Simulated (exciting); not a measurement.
Consider CaS (Oldhamite), space group Fm-3m.

```
Ca S
1.0
     0.00000    2.84300    2.84300
     2.84300    0.00000    2.84300
     2.84300    2.84300    0.00000
Ca S
1 1
Direct
  0.00000 0.00000 0.00000
  0.50000 0.50000 0.50000
```

Absorber: atom 1, with 6 S at 2.84 Å (octahedral, site symmetry m-3m). Method: exciting, all-electron LAPW+lo, LDA, exchange and screened direct term (singlet BSE), 5×5×5 shifted k points, 23 conduction bands, |G+q| up to 3 bohr⁻¹, full RPA screening with nempty = 45, Lorentzian half width 0.45 eV.

The database entry behind the starting cell differs from later determinations by our own check (0.1 to 0.3 % short, probably kX units), so it need not match the best structure at ambient conditions.

Question: Predict the Ca K near-edge structure at this level.

Bound core exciton? No bright one: the first bright state (over 5 % of the brightest) lies at 1.16 eV from the Kohn–Sham onset and at 1.08 eV from the lowest bare transition of its own mesh; weaker or dark states reach down to -3.74 eV. Maxima (height): 3.6 eV (0.95), 6.2 eV (1.00), 10.4 eV (0.57), 11.3 eV (0.57), 13.0 eV (0.50), 14.9 eV (0.60) and 20.1 eV (0.67).

Energy from the Kohn–Sham onset, core level to the lowest empty state found on the meshes used; Im ε in relative units:

| E (eV) | Im ε |
| --- | --- |
| -2.5 | 0.02 |
| -2.0 | 0.03 |
| -1.5 | 0.03 |
| -1.0 | 0.04 |
| -0.5 | 0.05 |
| 0.0 | 0.07 |
| 0.5 | 0.10 |
| 1.0 | 0.18 |
| 1.5 | 0.32 |
| 2.0 | 0.46 |
| 2.5 | 0.57 |
| 3.0 | 0.78 |
| 3.5 | 0.94 |
| 4.0 | 0.88 |
| 4.5 | 0.77 |
| 5.0 | 0.83 |
| 5.5 | 0.87 |
| 6.0 | 0.97 |
| 6.5 | 0.97 |
| 7.0 | 0.88 |
| 7.5 | 0.76 |
| 8.0 | 0.69 |
| 8.5 | 0.57 |
| 9.0 | 0.46 |
| 9.5 | 0.42 |
| 10.0 | 0.49 |
| 10.5 | 0.57 |
| 11.0 | 0.54 |
| 11.5 | 0.57 |
| 12.0 | 0.48 |
| 12.5 | 0.47 |
| 13.0 | 0.50 |
| 13.5 | 0.45 |
| 14.0 | 0.50 |
| 14.5 | 0.58 |
| 15.0 | 0.60 |
| 15.5 | 0.53 |
| 16.0 | 0.50 |
| 16.5 | 0.43 |
| 17.0 | 0.37 |
| 17.5 | 0.38 |
| 18.0 | 0.41 |
| 18.5 | 0.45 |
| 19.0 | 0.55 |
| 19.5 | 0.62 |
| 20.0 | 0.67 |
| 20.5 | 0.59 |
| 21.0 | 0.45 |
| 21.5 | 0.38 |

Binding energies aren't converged on 125 k points. Exchange and the short-range direct term aren't converged in the kernel cutoff. The zero comes from the unshifted 4×4×4 ground-state mesh; it is exact only where the band minimum lies on that mesh. Quadrupole transitions, which feed the pre-edge, are left out. The structure is a published determination, not relaxed.

Wall times in the study that this comes from, which may hold more runs than are used here (exciting, LDA, LAPW, CaS, 2 atoms), all on 2 MPI ranks of Arm Neoverse V1, shared host:

| run | k-mesh | empty bands | runs | wall time |
| --- | --- | --- | --- | --- |
| SCF | 4×4×4 | – | 2 | 10 to 12 s each |
| core-level BSE | 5×5×5 | 23 | 1 | 34 min |

Each time is that of one step. Some steps read the files of earlier runs, which need not all be listed here.

[Banner, clock and machine lines of the logs are left out without a mark of their own.]

[Logs are printed without paths, hosts, clocks, repeated set-up lines and the standing remarks that a program may print on its own settings, such as how far it seeks lower states.]

[Hosts, paths, dates, database ids (printed as entryN), source tags and the programs' standing remarks are cut or masked in the printed files.]
